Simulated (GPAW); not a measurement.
# Ti K-edge XANES of Ti on a S site (antisite) in TiS

Aim: near-edge spectra at the defect, next to it and farther off in Ti on a S site (antisite) in TiS.

Calculated with GPAW 26.7.0; X-ray absorption from dipole matrix elements to empty bands, plane-wave PAW LDA.

Most raw output is cut from this account.

### Step 1. Starting point

The cell holds 16 atoms: 9 Ti and 7 S. Cell: a = 6.434 Å, b = 6.534 Å, c = 6.534 Å, α = 60.0°, β = 90.0°, γ = 90.0°. It derives from TiS. Ti on a S site (antisite), neutral, in a 16-site supercell of TiS.

As a file:

```xyz
16
Lattice="0.0000 0.0000 -6.4341 -3.2672 -5.6589 0.0000 -6.5343 0.0000 0.0000" Properties=species:S:1:pos:R:3 pbc="T T T"
Ti   -8.1756   -4.6774   -0.0236
Ti   -4.8745   -4.7012   -6.4217
Ti   -8.1633   -4.7183   -3.1900
Ti   -6.5700   -1.8848   -6.4131
Ti   -4.9246   -4.7552   -3.2429
Ti   -3.2672   -1.8863    0.0000
Ti   -6.5471   -1.8655   -3.2195
Ti   -3.2672   -1.8863   -3.2171
Ti   -9.7611   -5.6569   -4.8653
S    -3.2672    0.0000   -4.8256
S     0.0000    0.0000   -1.6085
S    -1.6336   -2.8295   -4.8256
S    -3.2672    0.0000   -1.6085
S    -4.9008   -2.8295   -4.8256
S    -1.6336   -2.8295   -1.6085
S    -4.9008   -2.8295   -1.6085
```

### Step 2. Relaxation

Bond lengths around the absorber set the edge shape, so the atoms are relaxed before any spectrum.

Input file relax.py:

```python
import numpy as np
from ase import Atoms
from ase.parallel import parprint, paropen
from gpaw import GPAW, PW, FermiDirac, Mixer, MixerDif, setup_paths
from ase.optimize import BFGS

atoms = Atoms('Ti9S7',
    cell=[[0, 0, -6.43412422],
     [-3.26717078, -5.65890579, 0],
     [-6.53434156, 0, 0]],
    scaled_positions=[[0.0036662, 0.82655, 0.837899],
     [0.9980632, 0.8307581, 0.3306067],
     [0.4957964, 0.8337898, 0.8323943],
     [0.99674, 0.333076, 0.8389139],
     [0.5040217, 0.8403092, 0.3334885],
     [0, 0.3333333, 0.3333333],
     [0.5003725, 0.3296494, 0.8371349],
     [0.5, 0.3333333, 0.3333333],
     [0.7561682, 0.9996442, 0.993993],
     [0.75, 0, 0.5],
     [0.25, 0, 0],
     [0.75, 0.5, 0],
     [0.25, 0, 0.5],
     [0.75, 0.5, 0.5],
     [0.25, 0.5, 0],
     [0.25, 0.5, 0.5]],
    pbc=True)
atoms.calc = GPAW(legacy_gpaw=True, mode=PW(400, force_complex_dtype=True), xc='LDA', setups={},
    kpts={'size': (3, 3, 3), 'gamma': True}, occupations=FermiDirac(0.08),
    charge=0, mixer=Mixer(0.1, 5, 50), maxiter=150,
    convergence={'density': 0.0001, 'eigenstates': 1e-6}, txt='relax.txt')
steps = []
opt = BFGS(atoms, logfile='-')
opt.attach(lambda: steps.append([atoms.get_potential_energy(), float(np.linalg.norm(atoms.get_forces(), axis=1).max())]))
done = opt.run(fmax=0.06, steps=35)
out = dict(done=bool(done), steps=steps, frac=atoms.get_scaled_positions().tolist())
import json
with paropen('out.json', 'w') as f:
    json.dump(out, f)
```

Command:

```
> OMP_NUM_THREADS=1 mpirun -n 4 gpaw python relax.py
```

The job ended after 15 min (4 MPI ranks of Arm Neoverse V1, shared host; peak memory 0.34 GiB).

In 22 steps the energy fell by 1035 meV (energies extrapolated to zero smearing) and the largest force to 0.050 eV/Å. Atom 9 (Ti; the text counts from 1, the script from 0) is among those that moved most, by 0.77 Å.

### Step 3. The field without a hole

The ground state comes first: it tells whether the system has a gap, which decides how the excited electron is treated.

Input file scf.py:

```python
import numpy as np
from ase import Atoms
from ase.parallel import parprint, paropen
from gpaw import GPAW, PW, FermiDirac, Mixer, MixerDif, setup_paths
from gpaw.test import gen
setup_paths.insert(0, '.')
gen('Ti', name='nch1s', xcname='LDA', corehole=(1, 0, 0), write_xml=True)
from gpaw.mpi import world
world.barrier()

atoms = Atoms('Ti9S7',
    cell=[[0, 0, -6.43412422],
     [-3.26717078, -5.65890579, 0],
     [-6.53434156, 0, 0]],
    scaled_positions=[[0.0153142, 0.8106828, 0.8375044],
     [0.9989363, 0.8316082, 0.3352501],
     [0.4854748, 0.8107617, 0.8371162],
     [0.0151337, 0.3493831, 0.8397454],
     [0.5015825, 0.8316509, 0.3357527],
     [0.9973986, 0.3234542, 0.3536722],
     [0.4855004, 0.3493213, 0.83971],
     [0.5031764, 0.3233697, 0.3536512],
     [0.7501439, 0.0696412, 0.8584344],
     [0.7505435, 0.9902869, 0.5072613],
     [0.2505587, 0.9969912, 0.004481],
     [0.7503062, 0.4933597, 0.0141555],
     [0.2499227, 0.9925691, 0.5021592],
     [0.7503342, 0.5013031, 0.5093765],
     [0.2503397, 0.482443, 0.0351976],
     [0.2502603, 0.5039812, 0.5039318]],
    pbc=True)
atoms.calc = calc = GPAW(legacy_gpaw=True, mode=PW(400, force_complex_dtype=True), xc='LDA', setups={8: 'nch1s'},
    kpts={'size': (3, 4, 4), 'gamma': True}, occupations=FermiDirac(0.05),
    charge=0, mixer=Mixer(0.1, 5, 50), maxiter=150,
    convergence={'density': 0.0001, 'eigenstates': 1e-6}, txt='scf.txt')
energy = atoms.get_potential_energy() + calc.get_reference_energy()
ef = calc.get_fermi_level()
out = dict(energy=energy, fermi=ef, forces=atoms.get_forces().tolist())
parprint(f'all-electron energy {energy:.4f} eV, Fermi level {ef:.4f} eV')
ev = np.array([[calc.get_eigenvalues(k, s) for k in range(len(calc.get_ibz_k_points()))] for s in range(calc.get_number_of_spins())])
out['homo'], out['lumo'], out['counts'] = ev[ev < ef].max(), ev[ev > ef].min(), sorted(set((ev < ef).sum((0, 2)).tolist()))
out['filled'] = (ev[:, 0] < ef).sum(1).tolist()
import json
with paropen('out.json', 'w') as f:
    json.dump(out, f)
```

Command:

```
> OMP_NUM_THREADS=1 mpirun -n 4 gpaw python scf.py
```

Run time: 2.4 min. Hardware: 4 MPI ranks; peak memory 0.36 GiB.

The mesh shows no gap, so the system is treated as a metal and the core electron is put at the Fermi level (neutral cell).

### Step 4. Cell without a hole, the energy reference

The photon energy needs a difference of total energies, so the cell and mesh of the coming hole run are first run without a hole.

scf.py, as its differences from that of step 3:

```diff
@@ -32,3 +32,3 @@
 atoms.calc = calc = GPAW(legacy_gpaw=True, mode=PW(400, force_complex_dtype=True), xc='LDA', setups={8: 'nch1s'},
-    kpts={'size': (3, 4, 4), 'gamma': True}, occupations=FermiDirac(0.05),
+    kpts={'size': (2, 3, 3), 'gamma': True}, occupations=FermiDirac(0.1),
     charge=0, mixer=Mixer(0.1, 5, 50), maxiter=150,
```

It took 60 s on 4 MPI ranks; peak memory 0.27 GiB.

Reference energy: -284458.006 eV with the cores included.

### Step 5. Spectrum with XCH, Ti atom 9

The holes are 6.4 Å apart. In GPAW the data set carries the hole's charge, so charge=0 means a charged cell and charge=-1 a neutral one. The excited electron is kept in the cell, where it fills the lowest empty states and screens the hole. After the field has converged, empty bands are computed with the density fixed and the dipole matrix elements are summed.

The absorber has 4 Ti at 2.45 Å and 2 S at 2.59 Å (6-fold; the defect atom itself).

Input file xas.py:

```python
import numpy as np
from ase import Atoms
from ase.parallel import parprint, paropen
from gpaw import GPAW, PW, FermiDirac, Mixer, MixerDif, setup_paths
from gpaw.test import gen
setup_paths.insert(0, '.')
gen('Ti', name='fch1s', xcname='LDA', corehole=(1, 0, 1), write_xml=True)
from gpaw.mpi import world
world.barrier()

atoms = Atoms('Ti9S7',
    cell=[[0, 0, -6.43412422],
     [-3.26717078, -5.65890579, 0],
     [-6.53434156, 0, 0]],
    scaled_positions=[[0.0153142, 0.8106828, 0.8375044],
     [0.9989363, 0.8316082, 0.3352501],
     [0.4854748, 0.8107617, 0.8371162],
     [0.0151337, 0.3493831, 0.8397454],
     [0.5015825, 0.8316509, 0.3357527],
     [0.9973986, 0.3234542, 0.3536722],
     [0.4855004, 0.3493213, 0.83971],
     [0.5031764, 0.3233697, 0.3536512],
     [0.7501439, 0.0696412, 0.8584344],
     [0.7505435, 0.9902869, 0.5072613],
     [0.2505587, 0.9969912, 0.004481],
     [0.7503062, 0.4933597, 0.0141555],
     [0.2499227, 0.9925691, 0.5021592],
     [0.7503342, 0.5013031, 0.5093765],
     [0.2503397, 0.482443, 0.0351976],
     [0.2502603, 0.5039812, 0.5039318]],
    pbc=True)
atoms.calc = calc = GPAW(legacy_gpaw=True, mode=PW(400, force_complex_dtype=True), xc='LDA', setups={8: 'fch1s'},
    kpts={'size': (2, 3, 3), 'gamma': True}, occupations=FermiDirac(0.1),
    charge=-1, mixer=Mixer(0.1, 5, 50), maxiter=150,
    convergence={'density': 0.0001, 'eigenstates': 1e-6}, txt='scf.txt')
energy = atoms.get_potential_energy() + calc.get_reference_energy()
ef = calc.get_fermi_level()
out = dict(energy=energy, fermi=ef, forces=atoms.get_forces().tolist())
parprint(f'all-electron energy {energy:.4f} eV, Fermi level {ef:.4f} eV')
ev = np.array([[calc.get_eigenvalues(k, s) for k in range(len(calc.get_ibz_k_points()))] for s in range(calc.get_number_of_spins())])
out['homo'], out['lumo'], out['counts'] = ev[ev < ef].max(), ev[ev > ef].min(), sorted(set((ev < ef).sum((0, 2)).tolist()))
out['filled'] = (ev[:, 0] < ef).sum(1).tolist()

from ase.units import Ha
from gpaw.xas import dipole_matrix_elements
nb = int(calc.get_number_of_electrons() / 2) + 158
top, nb = nb, nb + 8 + nb // 12
nscf = calc.fixed_density(kpts={'size': (3, 3, 3), 'gamma': True}, nbands=nb,
    convergence={'bands': top, 'eigenstates': 5e-3}, maxiter=60, txt='nscf.txt')
cell = atoms.cell.array
ops = [cell.T @ U.T @ np.linalg.inv(cell.T) for U in nscf.wfs.kd.symmetry.op_scc]
E = np.arange(-6, 28, 0.1)
fwhm = np.interp(E, [4, 25], [0.94, 3.5])
Y, X, zero, highest = 0, 0, 1e9, 1e9
for spin in range(nscf.get_number_of_spins()):
    wfs = nscf.wfs
    mine = wfs.bd.get_slice()  # this rank's bands
    A = dipole_matrix_elements(wfs.setups[8])
    eps = np.zeros((wfs.kd.nibzkpts, nb))
    d = np.zeros((3, A.shape[1], wfs.kd.nibzkpts, nb), complex)
    for kpt in wfs.kpt_u:
        if kpt.s == spin and 8 in kpt.P_ani:
            eps[kpt.k, mine] = kpt.eps_n * Ha
            d[:, :, kpt.k, mine] = (kpt.weight * wfs.nspins / 2) ** 0.5 * np.inner(A, kpt.P_ani[8])
    world.sum(eps)
    world.sum(d)
    T = np.einsum('amkn,bmkn->abkn', d, d.conj()).real
    T = sum(np.einsum('ai,ijkn,bj->abkn', R, T, R) for R in ops) / len(ops)
    empty = eps > ef
    zero, highest = min(zero, eps[empty].min()), min(highest, eps[:, top - 1].min())
    lines = [(eps, T, empty)] if spin == 0 else lines + [(eps, T, empty)]
for eps, T, empty in lines:
    f = np.einsum('aakn->akn', T).reshape(3, -1)
    x = eps.ravel() - zero
    w = np.interp(x, E, fwhm) / 2.35482
    g = np.exp(-0.5 * ((E[:, None] - x) / w) ** 2) / (w * (2 * np.pi) ** 0.5)
    Y = Y + (f * empty.ravel()) @ g.T
    X = X + (f * ~empty.ravel()) @ g.T
out.update(E=E.round(2).tolist(), xas=Y.tolist(), xes=X.tolist(), zero=zero, valid=highest - zero, nk=len(eps), nb=nb)
for i in range(0, len(E), 10):
    parprint(f'{E[i]:7.2f}', *(f'{v:10.3e}' for v in Y[:, i]))
import json
with paropen('out.json', 'w') as f:
    json.dump(out, f)
```

Command:

```
> OMP_NUM_THREADS=1 mpirun -n 4 gpaw python xas.py
```

It took 2.8 min on 4 MPI ranks; peak memory 0.45 GiB; 11 min of CPU time.

The Ti K spectrum, Ti atom 9, excited-electron core hole (neutral cell) (energy from the lowest empty level; intensity scaled to a mean of 1 over the first 20 eV):

```
E (eV)  isotropic  ε ∥ x  ε ∥ y  ε ∥ z
 -2.00       0.00   0.00   0.00   0.00
 -1.25       0.00   0.00   0.00   0.00
 -0.50       0.17   0.08   0.22   0.20
  0.25       1.09   0.44   1.21   1.63
  1.00       1.07   0.46   1.12   1.64
  1.75       0.70   0.41   0.67   1.02
  2.50       0.55   0.43   0.58   0.63
  3.25       0.57   0.50   0.67   0.54
  4.00       0.59   0.42   0.48   0.88
  4.75       1.13   0.79   1.00   1.61
  5.50       1.20   1.11   1.44   1.06
  6.25       1.01   1.04   1.15   0.83
  7.00       1.10   1.20   1.18   0.92
  7.75       1.15   1.41   1.24   0.78
  8.50       1.10   1.38   1.19   0.74
  9.25       1.02   1.21   0.97   0.87
 10.00       1.07   1.30   1.01   0.89
 10.75       1.03   1.30   1.01   0.77
 11.50       0.97   1.25   0.99   0.66
 12.25       0.98   1.18   1.02   0.73
 13.00       1.07   1.12   1.07   1.02
 13.75       1.14   1.09   1.08   1.24
 14.50       1.05   0.95   0.93   1.28
 15.25       0.97   0.79   0.78   1.35
 16.00       1.03   0.82   0.81   1.46
 16.75       1.13   1.01   0.96   1.41
 17.50       1.14   1.20   1.09   1.14
 18.25       1.09   1.26   1.15   0.86
 19.00       1.04   1.21   1.16   0.74
 19.75       1.01   1.11   1.15   0.79
 20.50       1.02   1.04   1.12   0.90
 21.25       1.04   1.03   1.11   0.98
 22.00       1.07   1.08   1.14   0.99
 22.75       1.07   1.11   1.17   0.95
 23.50       1.05   1.08   1.14   0.92
 24.25       0.99   1.00   1.04   0.92
 25.00       0.93   0.91   0.93   0.93
 25.75       0.89   0.86   0.87   0.95
 26.50       0.91   0.86   0.89   0.96
 27.25       0.95   0.91   0.96   0.99
```

Main maxima below 27 eV (height): 0.5 eV (1.22), 3.1 eV (0.58), 5.2 eV (1.28), 8.0 eV (1.15), 13.7 eV (1.14), 17.3 eV (1.15) and 22.6 eV (1.07). A K edge sees empty p states, which here mix into the lowest empty bands, so that weight starts at the zero.

The total-energy difference is 4969.06 eV. One term is added: -22.68 eV, since the hole is spin-paired here and a spin-polarised one costs that much less in the free atom (computed apart). The photon energy is then 4946.38 eV. The tabulated edge of the element is 4966 eV. The functional leaves an error in such absolute values: in the free atom LDA prices this hole 13.2 eV below PBE (computed apart), and PBE is itself good to a few eV.

### Step 6. Spectrum with XCH, Ti atom 1

The holes are 6.4 Å apart. The excited electron is kept in the cell, where it fills the lowest empty states and screens the hole. After the field has converged, empty bands are computed with the density fixed and the dipole matrix elements are summed.

The absorber has 2 S at 2.41 to 2.43 Å, 1 Ti at 2.45 Å and 3 S at 2.48 to 2.53 Å (distorted trigonal prismatic; 2.5 Å from the defect atom).

xas.py, as its differences from that of step 5:

```diff
@@ -31,3 +31,3 @@
     pbc=True)
-atoms.calc = calc = GPAW(legacy_gpaw=True, mode=PW(400, force_complex_dtype=True), xc='LDA', setups={8: 'fch1s'},
+atoms.calc = calc = GPAW(legacy_gpaw=True, mode=PW(400, force_complex_dtype=True), xc='LDA', setups={0: 'fch1s'},
     kpts={'size': (2, 3, 3), 'gamma': True}, occupations=FermiDirac(0.1),
@@ -57,3 +57,3 @@
     mine = wfs.bd.get_slice()  # this rank's bands
-    A = dipole_matrix_elements(wfs.setups[8])
+    A = dipole_matrix_elements(wfs.setups[0])
     eps = np.zeros((wfs.kd.nibzkpts, nb))
@@ -61,5 +61,5 @@
     for kpt in wfs.kpt_u:
-        if kpt.s == spin and 8 in kpt.P_ani:
+        if kpt.s == spin and 0 in kpt.P_ani:
             eps[kpt.k, mine] = kpt.eps_n * Ha
-            d[:, :, kpt.k, mine] = (kpt.weight * wfs.nspins / 2) ** 0.5 * np.inner(A, kpt.P_ani[8])
+            d[:, :, kpt.k, mine] = (kpt.weight * wfs.nspins / 2) ** 0.5 * np.inner(A, kpt.P_ani[0])
     world.sum(eps)
```

Wall time 2.8 min (4 MPI ranks); peak memory 0.45 GiB.

The Ti K spectrum, Ti atom 1, excited-electron core hole (neutral cell) (energy from the lowest empty level; intensity scaled to a mean of 1 over the first 20 eV):

```
E (eV)  isotropic  ε ∥ x  ε ∥ y  ε ∥ z
 -2.00       0.00   0.00   0.00   0.00
 -1.25       0.00   0.00   0.00   0.00
 -0.50       0.02   0.03   0.03   0.02
  0.25       0.17   0.21   0.19   0.11
  1.00       0.29   0.30   0.33   0.23
  1.75       0.41   0.37   0.48   0.38
  2.50       0.47   0.40   0.49   0.51
  3.25       0.41   0.36   0.43   0.44
  4.00       0.37   0.42   0.31   0.38
  4.75       0.45   0.58   0.42   0.36
  5.50       0.77   0.94   0.78   0.58
  6.25       1.05   1.20   1.05   0.90
  7.00       1.41   1.58   1.30   1.35
  7.75       1.57   1.58   1.50   1.63
  8.50       1.61   1.52   1.62   1.70
  9.25       1.55   1.39   1.62   1.65
 10.00       1.49   1.31   1.50   1.65
 10.75       1.44   1.30   1.38   1.63
 11.50       1.37   1.29   1.34   1.49
 12.25       1.21   1.22   1.25   1.15
 13.00       0.99   1.06   1.03   0.88
 13.75       0.87   0.95   0.85   0.82
 14.50       0.81   0.88   0.79   0.75
 15.25       0.84   0.92   0.86   0.73
 16.00       0.99   1.08   1.04   0.86
 16.75       1.15   1.24   1.19   1.01
 17.50       1.22   1.32   1.26   1.10
 18.25       1.27   1.37   1.30   1.15
 19.00       1.34   1.43   1.36   1.23
 19.75       1.38   1.44   1.36   1.33
 20.50       1.35   1.38   1.26   1.41
 21.25       1.28   1.26   1.13   1.46
 22.00       1.22   1.14   1.05   1.46
 22.75       1.18   1.05   1.04   1.43
 23.50       1.15   1.01   1.08   1.38
 24.25       1.14   0.99   1.12   1.31
 25.00       1.13   0.99   1.15   1.25
 25.75       1.13   1.02   1.19   1.19
 26.50       1.14   1.07   1.22   1.13
 27.25       1.14   1.11   1.23   1.09
```

Main maxima below 27 eV (height): 2.4 eV (0.47), 8.4 eV (1.61) and 19.8 eV (1.38). 

The total-energy difference is 4969.76 eV. With the free-atom term of -22.68 eV for this edge, the photon energy is 4947.08 eV.

[end of part 1 of 2]

[Logs are printed without paths, hosts, clocks, repeated set-up lines and the standing remarks that a program may print on its own settings, such as how far it seeks lower states.]

[Hosts, paths, dates, database ids (printed as entryN), source tags and the programs' standing remarks are cut or masked in the printed files.]

[Lists of maxima count a maximum above −3 eV only where it reaches 4 % of the highest in the window and stands out from its surroundings by 2 % of it (1.5 % where it reaches 55 %); shoulders and weaker maxima are passed over, and of the rest the first, up to two pre-edge ones and the few strongest are named.]
